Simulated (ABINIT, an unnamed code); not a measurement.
# BaO2 (I4/mmm): G0W0 on several meshes in ABINIT

How does the mesh move the gap of BaO2 (I4/mmm)?

Method: LDA and many-body steps on it, plane waves, in ABINIT 10.8.3.

Report form: the programs' logs are mostly left out.

## Step 1: Starting point

Symmetry: I4/mmm, No. 139, tetragonal system. Conventional cell: a = 3.802 Å, b = 3.802 Å, c = 6.779 Å, α = 90.00°, β = 90.00°, γ = 90.00°. Ba has 10 O at 2.65 to 2.79 Å nearest. Nearest to O lie 1 O at 1.48 Å and 5 Ba at 2.65 to 2.79 Å. Farther neighbours and most contacts between anions are not listed.

The cell and positions come from the Crystallography Open Database and are kept as given unless a step says otherwise. Spin-orbit coupling is left out unless a step names it.

## Step 2: Empty states on the mesh, 4×4×4 mesh, 130 bands

This step: ABINIT 10.8.3; DFT, LDA, plane waves, norm-conserving pseudopotentials.

The sums over transitions need many empty states on a uniform mesh; this step solves for them.

run.abi reads:

```
acell 3*1.0 Angstrom
rprim 
  -1.900800000000 1.900800000000 3.389300000000
  1.900800000000 -1.900800000000 3.389300000000
  1.900800000000 1.900800000000 -3.389300000000
ntypat 2
znucl 56 8
natom 3
typat 1 2 2
xred 
  0.000000000000 0.000000000000 0.000000000000
  0.390700000000 0.390700000000 0.000000000000
  0.609300000000 0.609300000000 0.000000000000
pp_dirpath "pseudos"
pseudos "Ba.upf, O.upf"
ecut 36
ngkpt 4 4 4
nshiftk 1
shiftk 0 0 0
kptopt 1
chksymbreak 0
irdden 1
istwfk *1
nband 130
prtvol 0
optdriver 6
gwr_task "HDIAGO"
paral_kgb 0
occopt 1
indata_prefix "in"
outdata_prefix "out"
tmpdata_prefix "tmp"
```

Launch:

```sh
$ OMP_NUM_THREADS=1 mpirun -n 4 abinit run.abi > log
```

Wall time 68 s (4 MPI ranks of Intel Xeon 6975P-C (Granite Rapids), shared host); peak memory 2.8 GiB; 4.5 min of CPU time.

This step gave:

```
gap                                                           : 1.995 eV
k of the valence top                                          : 0.5, 0.5, 0.5
k of the conduction bottom                                    : 0.5, 0.5, 0.5
least direct gap                                              : 1.995 eV
k points computed                                             : 13
lowest point of the top converged band, above the valence top : 86.8869 eV
```

On this mesh the gap is 1.995 eV.

The density comes from a self-consistent run that is not shown.

## Step 3: Screening, 4×4×4 mesh, 56 bands, screening to 114.3 eV

The RPA dielectric matrix is built and inverted for each q.

This step: RPA screening on LDA, plane waves, norm-conserving pseudopotentials.

run.abi, as its differences from that of step 2:

```diff
@@ -21,10 +21,11 @@
 chksymbreak 0
-irdden 1
 istwfk *1
-nband 130
-prtvol 0
-optdriver 6
-gwr_task "HDIAGO"
-paral_kgb 0
 occopt 1
+irdwfk 1
+optdriver 3
+nband 56
+ecuteps 4.2
+inclvkb 2
+awtr 1
+symchi 1
 indata_prefix "in"
```

Elapsed: 67 s, on 4 MPI ranks; peak memory 2.1 GiB; 4.4 min of CPU time.

This step gave:

```
ε∞ with local fields, on this mesh, along the program's q direction : 3.451
the same without local fields                                       : 3.808
plasma frequency                                                    : 24.89 eV
plane waves in the screening matrix                                 : 129
```

Local fields lower ε∞ by 9 %.

## Step 4: 4×4×4

The self-energy is evaluated for the states that the input lists, and the levels follow from it, in one-shot runs by the linearised quasiparticle equation.

This step: G0W0 on LDA, plane waves, norm-conserving pseudopotentials.

run.abi, as its differences from that of step 3:

```diff
@@ -24,8 +24,17 @@
 irdwfk 1
-optdriver 3
+optdriver 4
 nband 56
+gwcalctyp 0
+ecutsigx 36
+symsigma 1
+nkptgw 2
+kptgw 
+  0.5000000000 0.5000000000 0.5000000000
+  0.0000000000 0.0000000000 0.0000000000
+bdgw 
+  10 13
+  10 13
 ecuteps 4.2
-inclvkb 2
-awtr 1
-symchi 1
+irdscr 1
+ppmodel 1
 indata_prefix "in"
```

Wall time 8.6 s (4 MPI ranks); peak memory 1.9 GiB; 33 s of CPU time.

Numbers from this step:

* G0W0 gap on the points computed: 3.848 eV
* starting gap on the mesh: 1.995 eV
* k of the valence top: 0.5, 0.5, 0.5
* k of the conduction bottom: 0.5, 0.5, 0.5
* Z at the valence top: 0.784
* Z at the conduction bottom: 0.862
* least direct G0W0 gap on the computed points: 3.848 eV

The gap on the mesh goes from 2.00 eV to 3.85 eV, a correction of +1.85 eV.

## Step 5: Empty states on the mesh, 6×6×6 mesh, 60 bands

This step: DFT, LDA, plane waves, norm-conserving pseudopotentials.

run.abi, as its differences from that of step 4:

```diff
@@ -16,3 +16,3 @@
 ecut 36
-ngkpt 4 4 4
+ngkpt 6 6 6
 nshiftk 1
@@ -21,20 +21,10 @@
 chksymbreak 0
+iscf -2
+irdden 1
 istwfk *1
-occopt 1
-irdwfk 1
-optdriver 4
-nband 56
-gwcalctyp 0
-ecutsigx 36
-symsigma 1
-nkptgw 2
-kptgw 
-  0.5000000000 0.5000000000 0.5000000000
-  0.0000000000 0.0000000000 0.0000000000
-bdgw 
-  10 13
-  10 13
-ecuteps 4.2
-irdscr 1
-ppmodel 1
+nband 60
+nbdbuf 4
+tolwfr 1e-09
+nstep 60
+prtvol 0
 indata_prefix "in"
```

Run time: 33 s. Hardware: 4 MPI ranks; peak memory 0.39 GiB.

Numbers from this step:

```
gap                                                           : 1.995 eV
k of the valence top                                          : 0.5, 0.5, 0.5
k of the conduction bottom                                    : 0.5, 0.5, 0.5
least direct gap                                              : 1.995 eV
k points computed                                             : 30
lowest point of the top converged band, above the valence top : 45.48 eV
```

On this mesh the gap is 1.995 eV.

## Step 6: Screening, 6×6×6 mesh, 56 bands, screening to 114.3 eV

This step: RPA screening on LDA, plane waves, norm-conserving pseudopotentials.

run.abi, as its differences from that of step 5:

```diff
@@ -21,10 +21,11 @@
 chksymbreak 0
-iscf -2
-irdden 1
 istwfk *1
-nband 60
-nbdbuf 4
-tolwfr 1e-09
-nstep 60
-prtvol 0
+occopt 1
+irdwfk 1
+optdriver 3
+nband 56
+ecuteps 4.2
+inclvkb 2
+awtr 1
+symchi 1
 indata_prefix "in"
```

Elapsed: 9.4 min, on 4 MPI ranks; peak memory 4.4 GiB.

Numbers from this step:

* ε∞ with local fields, on this mesh, along the program's q direction: 3.428
* the same without local fields: 3.784
* plasma frequency: 24.89 eV
* plane waves in the screening matrix: 129

## Step 7: 6×6×6

This step: G0W0 on LDA, plane waves, norm-conserving pseudopotentials.

run.abi, as its differences from that of step 6:

```diff
@@ -24,8 +24,17 @@
 irdwfk 1
-optdriver 3
+optdriver 4
 nband 56
+gwcalctyp 0
+ecutsigx 36
+symsigma 1
+nkptgw 2
+kptgw 
+  0.5000000000 0.5000000000 0.5000000000
+  0.0000000000 0.0000000000 0.0000000000
+bdgw 
+  10 13
+  10 13
 ecuteps 4.2
-inclvkb 2
-awtr 1
-symchi 1
+irdscr 1
+ppmodel 1
 indata_prefix "in"
```

Wall time 19 s (4 MPI ranks); peak memory 4 GiB; 74 s of CPU time.

This step gave:

```
G0W0 gap on the points computed              : 3.861 eV
starting gap on the mesh                     : 1.995 eV
k of the valence top                         : 0.5, 0.5, 0.5
k of the conduction bottom                   : 0.5, 0.5, 0.5
Z at the valence top                         : 0.783
Z at the conduction bottom                   : 0.861
least direct G0W0 gap on the computed points : 3.861 eV
```

Against G0W0 in ABINIT (4×4×4 mesh, 56 bands, screening to 114.3 eV, Godby-Needs plasmon pole), the gap moves by +0.013 eV.

## Step 8: Side by side

Times are wall times on 4 MPI ranks of Intel Xeon 6975P-C (Granite Rapids), shared host, good to a factor of about two. A run's time includes the screening step that it read.

```
  run   mesh  bands  screening cutoff (eV)  DFT gap (eV)  gap on the mesh (eV)  direct (eV)  ε∞ used     time
4×4×4  4×4×4     56                  114.3         1.995                 3.848        3.848     3.45     75 s
6×6×6  6×6×6     56                  114.3         1.995                 3.861        3.861     3.43  9.7 min
```

## Step 9: Outcome

- 4×4×4: 3.848 eV
- 6×6×6: 3.861 eV
- known limits: not at the basis limit; no spin-orbit coupling

What this shows: 6×6×6: +0.013 eV against 4×4×4. Bands and cutoff are finite, so the gap is not at the basis limit. The miss can reach some tenths of an eV and take either sign; the mesh is an error of its own. In the G0W0 runs levels were corrected at 2 k points alone, so a gap called «on the mesh» is the least over those, and an edge elsewhere would be missed. The many-body steps are scalar-relativistic: spin-orbit coupling is not in them.

[Paths, hosts, dates, memory and timing lines, banners, echoed tables and standing remarks are left out of the program output.]

[Logs are printed without paths, hosts, clocks, repeated set-up lines and the standing remarks that a program may print on its own settings, such as how far it seeks lower states.]

[Runs of the session that timed out or met a known fault of the program may be left out.]

[Hosts, paths, dates, database ids (printed as entryN), source tags and the programs' standing remarks are cut or masked in the printed files.]

[G0W0 gaps are taken among the corrected bands and points alone; a level outside them can change the order at an edge.]

[Where the unnamed code stands beside ABINIT at settings called matched, ABINIT's density can come from a denser mesh and the files from another edition; pairs whose starting gaps differed by over 0.03 eV were left out, so agreement reads better than it is.]
